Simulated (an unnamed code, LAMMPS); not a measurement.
## Liquid mixture of toluene and H2O at 300 K (108 atoms): cheaper and dearer calculations compared

One fixed geometry of liquid mixture of toluene and H2O at 300 K (108 atoms) is solved on a ladder of settings. A setting counts as converged where the r.m.s. difference of forces stays under 1 % of the r.m.s. force.

Main program and level: unnamed code; Kohn-Sham DFT, PBE+D4, PAW (set soft_2), plane waves.

Most raw output is cut from this account.

**1. The starting structure**

The cell holds 108 atoms: 42 C, 60 H and 6 O. Its edges and angles: a = 10.728 Å, b = 10.728 Å, c = 10.728 Å, α = 90.0°, β = 90.0°, γ = 90.0°. 6 toluene, 6 H2O placed at random, at 0.889 g/cm³; overlaps pushed apart, then 10 ps at 450 K with MMFF94 bonds, angles, torsions, charges and radii (Halgren, J. Comput. Chem. 17, 490 (1996)) in harmonic and 12-6 forms; SPC/E water (Berendsen, Grigera and Straatsma, J. Phys. Chem. 91, 6269 (1987)). Snapshot after 20 ps at 300 K and fixed volume.

What the set-up can't give: The network of contacts between molecules at the start is that of the classical potential that made the cell, and needn't be the one that DFT or experiment would give. The density was typed from a rule of thumb and may lie off the real one at this temperature. Sampling is at Γ alone, for a cell whose shortest periodic width is 11 Å.

**2. The classical run that made the cell**

A classical potential supplies the starting structure, since it reaches far longer times than DFT.

This step: classical MD, MMFF94 bonds, angles, torsions, charges and radii (Halgren, J. Comput. Chem. 17, 490 (1996)) in harmonic and 12-6 forms; SPC/E water (Berendsen, Grigera and Straatsma, J. Phys. Chem. 91, 6269 (1987)) (LAMMPS 22 Jul 2025 - Update 4).

in.lmp reads:

```
# liquid mixture of toluene and H2O
units real
atom_style full
boundary p p p
bond_style harmonic
angle_style harmonic
dihedral_style opls
improper_style harmonic
special_bonds lj 0 0 0.5 coul 0 0 0.75
read_data data.lmp
neigh_modify delay 0 every 1 check yes one 4000
comm_modify cutoff 12.0
timestep 0.5
thermo_style custom step time temp pe press density
thermo_modify norm yes
# push overlapping molecules apart
pair_style soft 2.6
pair_coeff * * 0.0
variable a equal ramp(1,60)
fix ad all adapt 1 pair soft a * * v_a
velocity all create 450 478366 mom yes dist gaussian
fix lim all nve/limit 0.03
fix lan all langevin 450 450 50 478367 zero yes
thermo 1000
run 3000 post no
unfix ad
pair_style lj/cut/coul/long 9.0
pair_modify mix arithmetic tail yes
pair_coeff 1 1 0.0678 3.3680   # C
pair_coeff 2 2 0.0678 3.5860   # C
pair_coeff 3 3 0.0216 2.5400   # H
pair_coeff 4 4 0.1553 3.1660   # O
pair_coeff 5 5 0.0000 1.0000   # H
kspace_style pppm 1.0e-4
# [... 18 lines left out ...]
compute msd all msd com yes
thermo 5000
fix md all nvt temp 300 300 100
run 20000 post no
print "== T300: mean square displacement over the hold $(c_msd[4]:%.2f) A^2"
unfix md
uncompute msd
write_dump all custom T300.dump id type xs ys zs modify sort id
```

Started as:

```sh
$ lmp -in in.lmp -log none -nocite
```

The input also reads data.lmp (atoms, bonds and types; not printed here).

**3. Plane-wave single point**

The first run fixes the reference, at a cutoff of 420 eV.

input.yaml reads:

```yaml
crystal:
  lattice:
    - [10.72759, 0.0, 0.0]
    - [0.0, 10.72759, 0.0]
    - [0.0, 0.0, 10.72759]
  atoms:
    - { symbol: C, position: [0.13822, 0.79798, 0.16874] }
    - { symbol: C, position: [0.07971, 0.84781, 0.05301] }
    - { symbol: C, position: [0.01188, 0.76969, 0.98646] }
    - { symbol: C, position: [0.97344, 0.8101, 0.87358] }
    - { symbol: C, position: [0.97548, 0.93316, 0.8368] }
    - { symbol: C, position: [0.031, 0.0229, 0.91602] }
    - { symbol: C, position: [0.08655, 0.97919, 0.026] }
    - { symbol: H, position: [0.18153, 0.7137, 0.14452] }
    - { symbol: H, position: [0.07551, 0.77952, 0.24463] }
    - { symbol: H, position: [0.20339, 0.86874, 0.20343] }
    - { symbol: H, position: [0.98955, 0.6748, 0.01875] }
    - { symbol: H, position: [0.921, 0.74633, 0.82331] }
    - { symbol: H, position: [0.94088, 0.94814, 0.74232] }
    - { symbol: H, position: [0.03121, 0.12429, 0.89482] }
    - { symbol: H, position: [0.1463, 0.03679, 0.08015] }
    - { symbol: C, position: [0.66728, 0.5794, 0.93145] }
    - { symbol: C, position: [0.56784, 0.65379, 0.87814] }
    - { symbol: C, position: [0.59342, 0.73587, 0.77888] }
    - { symbol: C, position: [0.50424, 0.80339, 0.72265] }
    - { symbol: C, position: [0.38394, 0.7874, 0.76071] }
    - { symbol: C, position: [0.34703, 0.70149, 0.85362] }
    - { symbol: C, position: [0.44293, 0.63344, 0.91682] }
    - { symbol: H, position: [0.70155, 0.63644, 0.01254] }
    - { symbol: H, position: [0.73887, 0.55603, 0.87114] }
    - { symbol: H, position: [0.62682, 0.49319, 0.962] }
    - { symbol: H, position: [0.69194, 0.75315, 0.75512] }
    - { symbol: H, position: [0.51982, 0.86634, 0.63623] }
    - { symbol: H, position: [0.30898, 0.83889, 0.7214] }
    - { symbol: H, position: [0.24826, 0.6817, 0.87108] }
    - { symbol: H, position: [0.42209, 0.57371, 0.99439] }
    - { symbol: C, position: [0.7803, 0.05144, 0.44693] }
    - { symbol: C, position: [0.7027, 0.99303, 0.34166] }
    - { symbol: C, position: [0.58096, 0.02607, 0.33457] }
    - { symbol: C, position: [0.5048, 0.96991, 0.25018] }
    - { symbol: C, position: [0.54986, 0.89726, 0.1481] }
    - { symbol: C, position: [0.6749, 0.86801, 0.15213] }
    - { symbol: C, position: [0.75306, 0.9174, 0.24541] }
    - { symbol: H, position: [0.87245, 0.00264, 0.45852] }
    - { symbol: H, position: [0.72787, 0.05488, 0.53688] }
    - { symbol: H, position: [0.80738, 0.14971, 0.42598] }
    - { symbol: H, position: [0.53716, 0.09028, 0.40071] }
    - { symbol: H, position: [0.41255, 0.00837, 0.23883] }
    - { symbol: H, position: [0.4956, 0.86134, 0.07182] }
    - { symbol: H, position: [0.72065, 0.814, 0.07574] }
    - { symbol: H, position: [0.85177, 0.90084, 0.243] }
    - { symbol: C, position: [0.83054, 0.71681, 0.53325] }
    - { symbol: C, position: [0.8965, 0.59487, 0.56862] }
    - { symbol: C, position: [0.83327, 0.47743, 0.56737] }
    - { symbol: C, position: [0.89959, 0.37055, 0.58218] }
    - { symbol: C, position: [0.03054, 0.37827, 0.60061] }
    - { symbol: C, position: [0.09323, 0.49115, 0.60196] }
    - { symbol: C, position: [0.02271, 0.59838, 0.58872] }
    - { symbol: H, position: [0.72409, 0.69518, 0.54331] }
    - { symbol: H, position: [0.85849, 0.73836, 0.43951] }
    - { symbol: H, position: [0.84756, 0.78501, 0.59873] }
    - { symbol: H, position: [0.73299, 0.47446, 0.54461] }
    - { symbol: H, position: [0.84812, 0.28294, 0.57635] }
    - { symbol: H, position: [0.08992, 0.29033, 0.61248] }
    - { symbol: H, position: [0.19388, 0.48774, 0.62172] }
    - { symbol: H, position: [0.07696, 0.68674, 0.58667] }
    - { symbol: C, position: [0.59674, 0.14403, 0.88914] }
    - { symbol: C, position: [0.50245, 0.1518, 0.78554] }
    - { symbol: C, position: [0.39857, 0.07537, 0.78763] }
    - { symbol: C, position: [0.30033, 0.10021, 0.70581] }
    - { symbol: C, position: [0.31441, 0.18144, 0.60721] }
    - { symbol: C, position: [0.42087, 0.25192, 0.60056] }
    - { symbol: C, position: [0.50828, 0.24328, 0.69362] }
    - { symbol: H, position: [0.66255, 0.06955, 0.88176] }
    - { symbol: H, position: [0.54897, 0.13423, 0.97686] }
    - { symbol: H, position: [0.63912, 0.23925, 0.89524] }
    - { symbol: H, position: [0.3847, 0.01374, 0.86888] }
    - { symbol: H, position: [0.21535, 0.047, 0.71463] }
    - { symbol: H, position: [0.24218, 0.18618, 0.53798] }
    - { symbol: H, position: [0.43476, 0.31849, 0.53041] }
    - { symbol: H, position: [0.59692, 0.30008, 0.69467] }
    - { symbol: C, position: [0.59504, 0.52459, 0.25007] }
    - { symbol: C, position: [0.70272, 0.44423, 0.2084] }
    - { symbol: C, position: [0.82159, 0.49669, 0.20181] }
    [... 24 atom lines left out ...]
    - { symbol: O, position: [0.38128, 0.67838, 0.44676] }
    - { symbol: H, position: [0.40961, 0.66787, 0.53494] }
    - { symbol: H, position: [0.32552, 0.75284, 0.4407] }
    - { symbol: O, position: [0.27905, 0.40866, 0.3811] }
    - { symbol: H, position: [0.20439, 0.4066, 0.43687] }
    - { symbol: H, position: [0.31369, 0.49517, 0.37871] }
kpoints:
  mp_grid: { grid: [1, 1, 1] }
hamiltonian:
  xc: pbe
  dispersion: d4
scf:
  occupations: { method: gaussian, width: 0.025 }
output:
  forces: true
  stress: true
  populations: true
  dos:
    method: { smearing: { sigma: 0.08 } }
    de: 0.1
    projected: { site_lists: { C: [C], H: [H], O: [O] } }
  eigenvalues: true
  write_density: true
  write_potential: true
  volumetric_format: npy
```

Started as:

```sh
$ dft run input.yaml --threads 4 --pin off --max-ram 8192MiB --backend cpu --events-out ev --progress --plain --runs-dir out
```

Wall time 11 s (4 threads of Arm Neoverse V2, shared host); peak memory 1.2 GiB.

The program notes that the exchange-correlation potential is rough where the density is thin.

The run gave:

| Quantity | Value |
| --- | --- |
| free energy | -14905.7955 eV |
| free energy per atom | -138.0166 eV/atom |
| SCF cycles | 9 |
| pressure | 0.8815 GPa |
| r.m.s. force component | 0.962 eV/Å |
| longest force | 4.71 eV/Å |
| Fermi energy | 0.7192 eV |
| gap (highest filled to lowest empty level) | 4.13 eV |
| spilling of the projection | 0.01291 |

The r.m.s. force component of 0.96 eV/Å and the pressure of 0.88 GPa set the scale for the differences below.

**4. Charge -1 (spin polarised)**

One electron is added with the atoms held, which probes the frontier levels; spin is allowed. Besides, the occupations change to fermi-dirac smearing of 0.025 eV.

input.yaml, the sections that differ from step 3:

```yaml
total_charge: -1
scf:
  occupations: { method: fermi_dirac, width: 0.025 }
  lower_state_search: "off"
output:
  forces: true
  stress: true
  populations: true
  dos:
    method: { smearing: { sigma: 0.1 } }
    de: 0.1
    projected: { site_lists: { C: [C], H: [H], O: [O] } }
  eigenvalues: true
  write_density: true
  write_potential: true
  volumetric_format: npy
magnetization:
  spin_polarized: true
# crystal, kpoints, hamiltonian: as in step 3
```

It took 41 s on 4 threads; peak memory 1.8 GiB.

The program notes that spin was on with no starting moments.

Keys that differ from the reference: magnetization.spin_polarized = true, scf.lower_state_search = "off", scf.occupations.method = "fermi_dirac" and total_charge = -1.

Forces differ from the reference by 94 meV/Å r.m.s., 9.7 % of their size. It took 3.6 times the reference's time (shared host, so rough). The charged cell sits on a uniform background, and 4 levels, counted over both spins, are partly filled, with a moment of 0.52 μB; smearing, self-interaction or a start without moments can each leave the charge so.

The run gave:

```yaml
free_energy: -14903.0718 eV
free_energy_per_atom: -137.9914 eV/atom
scf_cycles: 27
pressure: 0.8736 GPa
r_m_s_force_component: 0.9579 eV/Å
longest_force: 4.71 eV/Å
fermi_energy: 2.873 eV
levels_partly_filled_by_over_2_per_cent: 4
total_moment: 0.5169 μB
absolute_moment: 0.5714 μB
spilling_of_the_projection: 0.01311
```

Length of the force by element and coordination:

```csv
element,coordination,atoms,mean length of the force (eV/Å),spread,least,most
C,all,42,2.02,1.03,0.119,4.71
C,3,36,1.93,0.988,0.119,4.71
C,4,6,2.53,1.11,0.858,4.51
H,all,60,1.01,0.550,0.289,2.56
O,all,6,0.55,0.170,0.192,0.741
```

Löwdin charges by element and coordination (they lack the spilled electrons, 0.032 e an atom on average):

```csv
element,coordination,atoms,mean charge (e),spread,least,most
C,all,42,-0.168,0.143,-0.482,0.0715
C,3,36,-0.118,0.0791,-0.190,0.0715
C,4,6,-0.469,0.0096,-0.482,-0.456
H,all,60,0.230,0.082,0.163,0.402
O,all,6,-0.708,0.0176,-0.735,-0.686
```

Density of states as counts of states in windows of 1 eV (from the Fermi level), total and the larger projections:

```csv
from (eV),to (eV),total up,total down,C p,H s,O p
-10,-9,15.9,15.8,21.5,7.2,0.1
-9,-8,15.4,15.4,20.0,6.6,3.0
-8,-7,15.3,15.3,19.4,5.4,4.6
-7,-6,13.3,13.3,17.5,5.8,2.8
-6,-5,6.6,6.4,2.3,0.2,10.3
-5,-4,11.5,11.9,21.6,0.6,1.1
-4,-1,0.0,0.0,0.0,0.0,0.0
-1,0,1.3,0.8,1.4,0.3,0.0
0,1,12.0,12.4,19.6,2.2,0.1
1,2,6.5,6.5,1.5,5.2,0.3
2,3,11.0,11.0,2.9,7.3,0.4
3,4,13.1,12.9,5.8,6.9,0.3
4,5,16.4,16.5,8.1,7.0,0.5
```

Between -24 and -10 eV lie 108 more states.

The levels nearest the highest filled one (over half full), pooled over k-points and spins:

```csv
level less the highest filled one (eV),occupation
-4.31,1
-4.30,1
-4.28,1
-4.16,1
-4.13,1
0,0.681
0.0517,0.212
0.088,0.059
0.111,0.025
0.120,0.017
0.157,0.004
0.192,0.001
```

Spin density in the ac plane at fractional y = 0.301, with atoms of H and C and O within 0.2 Å of it.

Ten even steps from '0' (-0.13 × 1e-2 e/Å³) to '9' (1.25 × 1e-2 e/Å³), each cell a mean:
```
011111101100121111111000000000
111112113821222111110000000000
111123431111222111110000000000
111223442111122211110000000000
111122322111123321100000000000
111122221111135631000000011000
011111111000137830000001111110
011111100011112310000011112211
000110000137841001110011123321
010000001248941000000000001110
001100011122100000000000002221
100000000100001100000000123431
100000000000011100000001112221
100000000000111100000001111111
100000000000010000000000111111
000000000000000000000000011111
000000000000000000111110011110
000000000000000000123310011100
000000000000000000138831111000
000000011001111100015610110000
000000000011111111113310000001
000111111111111111122210111111
001111111111111111111100111110
011111110001111111111100011000
```
Columns run along a (10.7 Å), rows up along c (10.7 Å). Atoms in or near the plane, at fractional coordinates: H at (0.85, 0.58), H at (0.09, 0.61), H at (0.43, 0.53), H at (0.60, 0.69), C at (0.92, 0.13), C at (0.69, 0.17), O at (0.31, 0.95), H at (0.39, 0.93), H at (0.24, 0.89), H at (0.24, 0.11), H at (0.28, 0.25).

Valence density in the ac plane at fractional y = 0.301, with atoms of H and C and O within 0.2 Å of it. It is the smooth field of the valence electrons, not physical close to the nuclei.

Ten steps, logarithmic in the rise over the least value, from '_' (0.0 e/Å³) to '@' (5.9 e/Å³), each cell a mean:
```
__________..--**%%@@%%**==::__________..____________________
__________..==**%%@@%%##++::..____....::..__________________
__________..==**##**++++==::______..::::....________________
__________..::====--::::..................__________________
______________....______......::........____________________
________________________..::--====----..____________________
........____________....::--++++******--..__________________
::----::..______....::--==++++********==..______....::::..::
==++**++--..__....::--==++**++======--::______..::======----
==++****--..__....::--++****++--::....________::==****++====
--====--::..__......--++####++--..____________::==****++==--
::::::....________..::--++**==::______________..::--==--::::
________________........::::::..__________________..........
______________........______________________________________
____________....::::..______________________________________
____________....::::..______________________________________
__________..::------..________________..........____________
________..::==++**++::____________..::--------::............
..______::==**####++::..________..::==++****++====--------::
--::....::==####**==::__________::==**########************++
++--......--**##**--..__________..==******######**##########
++--..__..::==**==::..__________..::--======++++++**********
--::..____..::------::..____________....::::::----==========
..__________::==**##**--::__________________..........::::..
```
Columns run along a (10.7 Å), rows up along c (10.7 Å). Atoms in or near the plane, at fractional coordinates: H at (0.85, 0.58), H at (0.09, 0.61), H at (0.43, 0.53), H at (0.60, 0.69), C at (0.92, 0.13), C at (0.69, 0.17), O at (0.31, 0.95), H at (0.39, 0.93), H at (0.24, 0.89), H at (0.24, 0.11), H at (0.28, 0.25).

**5. Functional LDA (no dispersion)**

LDA has no gradient correction and tends to overbind. Besides, the dispersion term is dropped.

This step: Kohn-Sham DFT, LDA, PAW (set soft_2), plane waves (unnamed code).

input.yaml, the sections that differ from step 4:

```yaml
hamiltonian:
  xc: lda
scf:
  occupations: { method: gaussian, width: 0.025 }
output:
  forces: true
  stress: true
  populations: true
  dos:
    method: { smearing: { sigma: 0.1 } }
    de: 0.1
    projected: { site_lists: { C: [C], H: [H], O: [O] } }
  eigenvalues: true
# crystal, kpoints: as in step 4
# total_charge: removed
# magnetization: removed
```

Run time: 8.4 s. Hardware: 4 threads; peak memory 1.1 GiB; 32 s of CPU time.

Keys that differ from the reference: hamiltonian.dispersion removed and hamiltonian.xc = "lda".

Forces differ from the reference by 226 meV/Å r.m.s., 24 % of their size; the pressure by -1.3 GPa and the gap by -0.13 eV.

**6. Support functions low**

The cell is solved in localised support functions.

This step: Kohn-Sham DFT, PBE+D4, PAW (set soft_2), localised support functions (low) (unnamed code).

input.yaml, as its differences from that of step 5:

```diff
@@ -10,5 +10,8 @@
 hamiltonian:
-  xc: lda
+  xc: pbe
+  dispersion: d4
 scf:
   occupations: { method: gaussian, width: 0.025 }
+  eigensolver: { kind: { support_functions: { accuracy: low } } }
+  max_iter: 150
 output:
```

Run time: 67 s. Hardware: 4 threads; peak memory 2.2 GiB; 4.3 min of CPU time.

The program notes that the band table was not solved further than the SCF left it and it switched symmetry off.

Keys that differ from the reference: support_functions.accuracy = "low" and scf.max_iter = 150.

Forces differ from the reference by 6.8 meV/Å r.m.s., 0.71 % of their size, within a tolerance of 1 %; the energy by -3.8 meV/atom and the pressure by -0.030 GPa. It took 67 s and 11 cycles; the reference's time can't be set against it, since the two runs asked for unlike analyses.

**7. Dispersion off**

The dispersion term is taken out, to show its share in the forces. Such a term doesn't depend on the density, so the levels stay.

This step: Kohn-Sham DFT, PBE, PAW (set soft_2), plane waves (unnamed code).

input.yaml, as its differences from that of step 6:

```diff
@@ -11,7 +11,4 @@
   xc: pbe
-  dispersion: d4
 scf:
   occupations: { method: gaussian, width: 0.025 }
-  eigensolver: { kind: { support_functions: { accuracy: low } } }
-  max_iter: 150
 output:
```

It took 8.7 s on 4 threads; peak memory 1.2 GiB; 33 s of CPU time.

Forces differ from the reference by 5.3 meV/Å r.m.s., 0.55 % of their size; the pressure by +0.65 GPa.

**8. The ladder side by side**

Differences are against the plane-wave reference (Kohn-Sham DFT, PBE+D4, PAW (set soft_2), plane waves), whose r.m.s. force component is 0.962 eV/Å. Energies are set beside the reference only for runs with its functional, potentials and electron count. Times are for 4 threads of Arm Neoverse V2, shared host. The reference's time includes grids, which some other runs skip.

```csv
run,"Δ force, r.m.s. (meV/Å)",share of r.m.s. force (%),Δ energy (meV/atom),Δ pressure (GPa),Δ gap (eV),cycles,time,host memory (GiB)
reference,-,-,-,-,-,9,11 s,1.2
charge -1 (spin polarised),93.6,9.73,-,-,-,27,41 s,1.8
functional LDA (no dispersion),226,23.5,-,-1.32,-0.126,9,8.4 s,1.1
support functions low,6.84,0.711,-3.79,-0.0301,5.0e-4,11,67 s,2.2
dispersion off,5.32,0.553,-,0.649,0,9,8.7 s,1.2
```

(Continued in part 2 of 2.)

[Logs are printed without paths, hosts, clocks, repeated set-up lines and the standing remarks that a program may print on its own settings, such as how far it seeks lower states.]

[Hosts, paths, dates, database ids (printed as entryN), source tags and the programs' standing remarks are cut or masked in the printed files.]

[The MMFF94 radii named for the starting cell were scaled by 0.96; in molecules described by MMFF94, hydrogen bound to N, O or S took a small fixed 12-6 site in their place.]
